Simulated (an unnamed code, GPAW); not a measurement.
**Second-order optical response of CuAgI2 (model structure)**

Wanted: χ(2) of CuAgI2 (model structure) below and across the gap. The cell was made here by substitution or stacking, whether or not such a phase is known. It was built so: 1 of the 2 Cu atoms of the cell replaced by Ag in the P4/nmm structure of CuI. The cell is first relaxed with the unnamed code.

Main program and level: GPAW 26.7.0; DFT, revPBE, plane-wave PAW (GPAW data sets), scalar-relativistic, independent-particle second-harmonic generation.

### Step 1. Starting point

The structure is tetragonal, space group P-4m2 (No. 115). The conventional cell has a = 4.178 Å, b = 4.178 Å, c = 6.693 Å, α = 90.00°, β = 90.00°, γ = 90.00°. Nearest to I lie 2 Ag at 2.71 Å and 2 Cu at 2.71 Å. Ag has 4 I at 2.71 Å and 4 Cu at 2.95 Å nearest. Cu has 4 I at 2.71 Å and 4 Ag at 2.95 Å nearest. 1 of the 2 Cu atoms of the cell replaced by Ag in the P4/nmm structure of CuI. Farther neighbours and most contacts between anions are not listed.

### Step 2. Relaxation

The structure was built or cut out here, so it is relaxed before any spectrum is computed.

This step: DFT, revPBE, plane-wave PAW, default files, scalar-relativistic, relaxation (unnamed code).

Input file input.yaml:

```yaml
crystal:
  lattice:
    - [4.17849009, 0.0, 0.0]
    - [0.0, 4.17849009, 0.0]
    - [0.0, 0.0, 6.6928825]
  atoms:
    - { symbol: I, position: [0.0, 0.5, 0.74303436] }
    - { symbol: I, position: [0.5, 0.0, 0.25696564] }
    - { symbol: Ag, position: [0.0, 0.0, 0.0] }
    - { symbol: Cu, position: [0.5, 0.5, 0.0] }
kpoints:
  mp_grid: { grid: [6, 6, 4] }
scf:
  occupations: { method: fermi_dirac, width: 0.05 }
hamiltonian:
  xc: revpbe
output:
  forces: true
  stress: true
  write_density: true
  write_potential: true
  elf: true
  volumetric_format: npy
relax:
  f_tol: 0.02
  max_steps: 50
  cell: {}
```

Run with:

```console
$ dft run input.yaml --threads 1 --pin off --max-ram 4096MiB --backend cpu --events-out ev --progress --plain --runs-dir out
```

Numbers of over 12 decimals in the logs are rounded to 6 here.

Log:

```text
Engine: dft, aarch64-unknown-linux-gnu
Pseudopotentials: kind: paw
Pseudopotential: I, paw, valence charge 17, recommended cutoff 420 eV (normal), I.paw
Pseudopotential: Ag, paw, valence charge 19, recommended cutoff 420 eV (normal), Ag.paw
Pseudopotential: Cu, paw, valence charge 19, recommended cutoff 420 eV (normal), Cu.paw
Functional definition: revPBE
  parameter kappa = 1.245
[...]
F+E_penalty+E_count = -29264.69238018 eV   max|allowed force component| = 2.031e-3 eV/Å   (the final SCF, on the basis selected at the relaxed cell)
  cell:  # Å, volume = 175.7918 Å³
    - [4.435473, 0.0, 0]
    - [0.0, 4.435473, 0.0]
    - [0, 0.0, 8.935497]
  atoms:
    - { symbol: I, position: [0, 0.5, 0.801756] }
    - { symbol: I, position: [0.5, 0.0, 0.198244] }
    - { symbol: Ag, position: [0, 0.0, 0.0] }
    - { symbol: Cu, position: [0.5, 0.5, 0.0] }
[key lines of the parts left out:]
SCF converged after 11 iterations
Free energy (F): -29264.692380 eV
Fermi energy:    4.568834 eV
P = ⅓ Tr σ = 0.0083 GPa (0.083 kbar)
```

The job ended after 5.8 min (1 thread of Arm Neoverse V2, shared host; peak memory 0.54 GiB).

The steps of the relaxation:

| step | energy less that of the first step (eV) | largest force component (eV/Å) | pressure (GPa) | volume (Å³) |
| --- | --- | --- | --- | --- |
| 1 | 0.0000 | 1.1433 | 6.41 | 116.86 |
| 2 | -0.2464 | 0.6096 | -1.05 | 133.32 |
| 3 | -0.3473 | 0.1376 | -0.09 | 141.12 |
| 4 | -0.3591 | 0.0772 | 0.25 | 146.92 |
| 5 | -0.3609 | 0.0332 | 0.09 | 147.62 |
| 6 | -0.3620 | 0.0010 | -0.01 | 148.06 |
| 7* | -0.3743 | 0.0022 | 0.16 | 148.06 |
| 8 | -0.3819 | 0.0001 | 0.10 | 152.84 |
| 9 | -0.3887 | 0.0114 | 0.08 | 158.87 |
| 10 | -0.3892 | 0.0178 | 0.03 | 164.60 |
| 11 | -0.3901 | 0.0011 | 0.00 | 162.82 |
| 12 | -0.3900 | 0.0004 | 0.00 | 163.15 |
| 13* | -0.3938 | 0.0008 | 0.03 | 163.15 |
| 14 | -0.3948 | 0.0019 | 0.02 | 165.93 |
| 15 | -0.3959 | 0.0174 | 0.06 | 171.94 |
| 16 | -0.3950 | 0.0062 | 0.01 | 178.16 |
| 17 | -0.3959 | 0.0103 | -0.02 | 175.14 |
| 18 | -0.3958 | 0.0023 | 0.01 | 175.79 |
| 19* | -0.3978 | 0.0020 | 0.01 | 175.79 |

Relaxation steps marked * repeat the geometry before them on a plane-wave basis chosen anew for their cell, so energy and pressure can jump there.

The run keeps the 8 symmetry operations that it works with, so distortions that break them were not tested.

| cell as run | before | after | change |
| --- | --- | --- | --- |
| a (Å) | 4.178 | 4.435 | +6.2 % |
| b (Å) | 4.178 | 4.435 | +6.2 % |
| c (Å) | 6.693 | 8.935 | +33.5 % |
| volume (Å³/atom) | 29.21 | 43.95 | +50.4 % |

The atoms that moved most (Å, as changes of fractional coordinates times the final cell):

| atom | dx | dy | dz | length |
| --- | --- | --- | --- | --- |
| I2 | 0.000 | 0.000 | -0.525 | 0.525 |
| I1 | 0.000 | 0.000 | 0.525 | 0.525 |

The relaxed structure:

```xyz
4
Lattice="4.4355 0.0000 0.0000 0.0000 4.4355 0.0000 0.0000 0.0000 8.9355" Properties=species:S:1:pos:R:3 pbc="T T T"
I     0.0000    2.2177    7.1641
I     2.2177    0.0000    1.7714
Ag    0.0000    0.0000    0.0000
Cu    2.2177    2.2177    0.0000
```

The relaxation ends with a largest force component of 0.0020 eV/Å and a pressure of 0.01 GPa.

### Step 3. Ground state

First the ground state: is it a metal or has it a gap?

This step: DFT, revPBE, plane-wave PAW (GPAW data sets), scalar-relativistic, ground state (GPAW 26.7.0).

Input file gs.py:

```python
from ase import Atoms
from ase.dft.bandgap import bandgap
from gpaw import GPAW, PW, FermiDirac

atoms = Atoms(['I', 'I', 'Ag', 'Cu'],
              cell=[[4.43547319, 0.00000000, 0.00000000],
                    [0.00000000, 4.43547319, 0.00000000],
                    [0.00000000, 0.00000000, 8.93549745]],
              scaled_positions=[[1.00000000, 0.50000000, 0.80175570],
                                [0.50000000, 0.00000000, 0.19824430],
                                [1.00000000, 0.00000000, 0.00000000],
                                [0.50000000, 0.50000000, 0.00000000]],
              pbc=[True, True, True])
atoms.calc = GPAW(mode=PW(450), xc='revPBE', kpts={'size': (5, 5, 3), 'gamma': True},
                  occupations=FermiDirac(0.05), maxiter=150, txt='gs.txt')
print('energy (eV)', atoms.get_potential_energy())
print('Fermi level (eV)', atoms.calc.get_fermi_level())
print('valence electrons', atoms.calc.get_number_of_electrons())
print('gap (eV)', bandgap(atoms.calc, output=None)[0])
print('direct gap (eV)', bandgap(atoms.calc, direct=True, output=None)[0])
atoms.calc.write('gs.gpw')
```

Run with:

```console
$ OMP_NUM_THREADS=1 python gs.py
```

Log:

```text
__  _  _
 | _ |_)|_||  |
 |__||  | ||/\| - 26.7.0

Versions:
  Python: 3.12.14
  ASE:    3.29.0
  Numpy:  2.5.5
  Scipy:  1.18.1
  Libxc:  7.0.0

Input parameters:
  mode=PW(ecut=450.000000),
  kpts=MonkhorstPack(size=(5, 5, 3), gamma=True),
  maxiter=150,
  occupations=Occupations(name='fermi-dirac', width=0.05, fixmagmom=False),
  xc=XC(name='revPBE')

Diagonalizing LCAO Hamiltonian
Converting LCAO to pw mode
[...]
|         13 |        -0.614 |     2.000 |
|         14 |        -0.189 |     2.000 |
[...]
|         27 |         6.733 |     0.000 |
|         28 |         8.639 |     0.000 |

Gap: 1.838 eV
Transition (v -> c):
  (s=0, k=0, n=20, [0.00, 0.00, 0.00]) -> (s=0, k=0, n=21, [0.00, 0.00, 0.00])
No difference between direct/indirect transitions

--- standard output ---
energy (eV) -8.946876
Fermi level (eV) 1.909709
valence electrons 42.0
gap (eV) 1.838426
direct gap (eV) 1.838426
[key lines of the parts left out:]
Converged in 10 steps
Free energy:      -8.946876
dipole moment: (-35.329808, -35.329808, -46.249625)  # |e|*Ang
```

This step gave:

| Property | Result |
| --- | --- |
| energy | -8.947 eV |
| Fermi energy | 1.910 eV |
| gap on the k-mesh | 1.838 eV |
| direct gap on the mesh | 1.838 eV |
| electrons | 42 |

There is a gap, 1.84 eV on this mesh (points off the mesh can give less).

### Step 4. Momentum matrix elements

First the matrix elements, on the mesh without point-group folding.

This step: DFT, revPBE, plane-wave PAW (GPAW data sets), scalar-relativistic, bands at fixed density, momentum matrix elements (GPAW 26.7.0).

Input file nlo.py:

```python
from ase.dft.bandgap import bandgap
from gpaw import GPAW, FermiDirac
from gpaw.nlopt.matrixel import make_nlodata

calc = GPAW('gs.gpw').fixed_density(kpts={'size': (6, 6, 4), 'gamma': True}, nbands=43, convergence={'bands': 37},
                                    occupations=FermiDirac(0.001), symmetry={'point_group': False, 'time_reversal': True}, txt='nlo.txt')
print('gap (eV)', bandgap(calc, output=None)[0])
print('direct gap (eV)', bandgap(calc, direct=True, output=None)[0])
calc.write('nlo.gpw', mode='all')
make_nlodata('nlo.gpw', ni=0, nf=37).write('mml.npz')
```

Run with:

```console
$ OMP_NUM_THREADS=1 python nlo.py
```

Log:

```text
Diagonalizing LCAO Hamiltonian
Converting LCAO to pw mode
convergence criteria:
- Maximum integral of absolute [eigenst]ate change: 4e-08 eV^2 / valence electron
maximum number of iterations: 150

SCF iterations
|iter     |      energy | eigst |  dens |
|iter:   1||             | +2.59 |       |
|iter:   2||             | +1.18 |       |
|iter:   3||             | +0.48 |       |
[...]
|iter:  11||             | -6.32 |       |
|iter:  12||             | -7.10 |       |
|iter:  13||             | -7.71c|       |
SCF steps: 13
  __  _  _
 | _ |_)|_||  |
[...]
--------------------------------------------------------------------
Compute the momentum matrix elements:         7.733     0.003   0.0% |
 Contribution from PAW corrections:           1.881     1.881  24.3% |---------|
 Contribution from pseudo wave functions:     5.849     5.849  75.6% |-----------------------------|
Get energies and fermi levels:                0.000     0.000   0.0% |
Other:                                        0.000     0.000   0.0% |
--------------------------------------------------------------------
Total:                                                  7.733 100.0%
```

### Step 5. Second-harmonic generation

χ(2) couples two photons to one and vanishes in a crystal with a centre of inversion.

This step: DFT, revPBE, plane-wave PAW (GPAW data sets), scalar-relativistic, independent-particle second-harmonic generation (GPAW 26.7.0).

Input file shg.py:

```python
import numpy as np
from gpaw.mpi import world
from gpaw.nlopt.basic import NLOData
from gpaw.nlopt.shg import get_shg

nlodata = NLOData.load('mml.npz', comm=world)
w = np.linspace(0.05, 6, 121)
for pol in ['xxz', 'zxx']:
    x = get_shg(nlodata, freqs=w, eta=0.1, pol=pol, eshift=0, gauge='lg', out_name=f'shg_{pol}.npy')
    np.savetxt(f'shg_{pol}.txt', np.c_[w, x[1].real * 1e12, x[1].imag * 1e12], fmt='%.5g', header='eV, Re and Im chi(2) in pm/V')
```

Run with:

```console
$ OMP_NUM_THREADS=1 python shg.py
```

Log:

```text

--- standard output ---
Calculating SHG spectrum (in 1 cores).
Calculation in the lg gauge for element xxz.
```

This step gave:

```
largest chi(2) component at low energy : 14.82 pm/V
largest chi(2) at a resonance          : 139.9 pm/V
```

Sum at mesh points, not converged in k. |χ(2)(−2ω;ω,ω)| against pump photon energy:

| pump photon energy (eV) | xxz (pm/V) | zxx (pm/V) |
| --- | --- | --- |
| 0.2 | 15.2 | 9.87 |
| 0.4 | 16.6 | 10.6 |
| 0.6 | 19.7 | 11.9 |
| 0.8 | 26.5 | 14.3 |
| 1.0 | 34.7 | 18.6 |
| 1.2 | 38.0 | 32.0 |
| 1.4 | 45.1 | 53.1 |
| 1.6 | 31.4 | 77.3 |
| 1.8 | 19.2 | 89.4 |
| 2.0 | 43.3 | 101 |
| 2.2 | 45.1 | 82.8 |
| 2.4 | 95.1 | 91.6 |
| 2.6 | 92.5 | 80.2 |
| 2.8 | 129 | 101 |
| 3.0 | 58.5 | 101 |
| 3.2 | 53.7 | 64.7 |
| 3.4 | 14.6 | 24.3 |
| 3.6 | 74.7 | 29.0 |
| 3.8 | 64.0 | 17.0 |
| 4.0 | 21.3 | 46.4 |
| 4.2 | 33.0 | 34.7 |
| 4.4 | 17.3 | 57.0 |
| 4.6 | 12.4 | 48.5 |
| 4.8 | 20.7 | 33.2 |
| 5.0 | 14.2 | 14.5 |
| 5.2 | 28.3 | 46.7 |
| 5.4 | 35.1 | 30.0 |
| 5.6 | 38.1 | 12.9 |
| 5.8 | 16.7 | 27.4 |
| 6.0 | 22.9 | 20.8 |

### Step 6. Velocity gauge

The velocity gauge is another way to write the same sum; with enough bands both gauges agree.

Input file shg.py:

```python
import numpy as np
from gpaw.mpi import world
from gpaw.nlopt.basic import NLOData
from gpaw.nlopt.shg import get_shg

nlodata = NLOData.load('mml.npz', comm=world)
w = np.linspace(0.05, 6, 121)
for pol in ['xxz']:
    x = get_shg(nlodata, freqs=w, eta=0.1, pol=pol, eshift=0, gauge='vg', out_name=f'shg_{pol}.npy')
    np.savetxt(f'shg_{pol}.txt', np.c_[w, x[1].real * 1e12, x[1].imag * 1e12], fmt='%.5g', header='eV, Re and Im chi(2) in pm/V')
```

Run with:

```console
$ OMP_NUM_THREADS=1 python shg.py
```

Log:

```text

--- standard output ---
Calculating SHG spectrum (in 1 cores).
Calculation in the vg gauge for element xxz.
```

Sum at mesh points, not converged in k. |χ(2)(−2ω;ω,ω)|, xxz against pump photon energy:

| pump photon energy (eV) | \|χ(2)(−2ω;ω,ω)\|, xxz (pm/V) |
| --- | --- |
| 0.2 | 15.2 |
| 0.4 | 16.6 |
| 0.6 | 19.7 |
| 0.8 | 26.5 |
| 1.0 | 34.7 |
| 1.2 | 38.0 |
| 1.4 | 45.1 |
| 1.6 | 31.4 |
| 1.8 | 19.2 |
| 2.0 | 43.3 |
| 2.2 | 45.1 |
| 2.4 | 95.1 |
| 2.6 | 92.5 |
| 2.8 | 129 |
| 3.0 | 58.5 |
| 3.2 | 53.7 |
| 3.4 | 14.6 |
| 3.6 | 74.7 |
| 3.8 | 64.0 |
| 4.0 | 21.3 |
| 4.2 | 33.0 |
| 4.4 | 17.3 |
| 4.6 | 12.4 |
| 4.8 | 20.7 |
| 5.0 | 14.2 |
| 5.2 | 28.3 |
| 5.4 | 35.1 |
| 5.6 | 38.1 |
| 5.8 | 16.7 |
| 6.0 | 22.9 |

The low-energy χ(2) xxz stays at 14.8 pm/V.

### Step 7. Results

```
largest chi(2) component at low energy (second-harmonic generation, xxz) : 14.8 pm/V
largest chi(2) component at low energy (velocity gauge, xxz)             : 14.8 pm/V
```

χ(2) at low energy, read on the largest component that both runs hold, changes by under 1 % in “velocity gauge”. The largest component at low energy is 14.8 pm/V; the highest resonance of the components run reaches 140 pm/V on the program's fine grid, a height that hangs on mesh and broadening. The velocity gauge needs far more bands than the length gauge, so a difference between the two shows the truncation of the band sum. Heights and fine structure depend on the k-mesh and the broadening typed. These are independent-particle sums without local fields or excitons, and a gap that is too small makes χ(2) too large. Far below the gap xxz and zxx should agree (Kleinman symmetry); they don't here, so these values are doubtful. Spin-orbit coupling is left out although heavy atoms are present. Second-order sums converge slowly in k, and this mesh is coarse, so single components can be off by a large factor. Besides steps told in other documents, this task had 1 step that the program refused or didn't finish and 1 run with a known fault of program or setting; those not told in a step above aren't shown.

[Machine, clock and banner lines and Python warnings are left out of the logs.]

[Logs are printed without paths, hosts, clocks, repeated set-up lines and the standing remarks that a program may print on its own settings, such as how far it seeks lower states.]

[Hosts, paths, dates, database ids (printed as entryN), source tags and the programs' standing remarks are cut or masked in the printed files.]
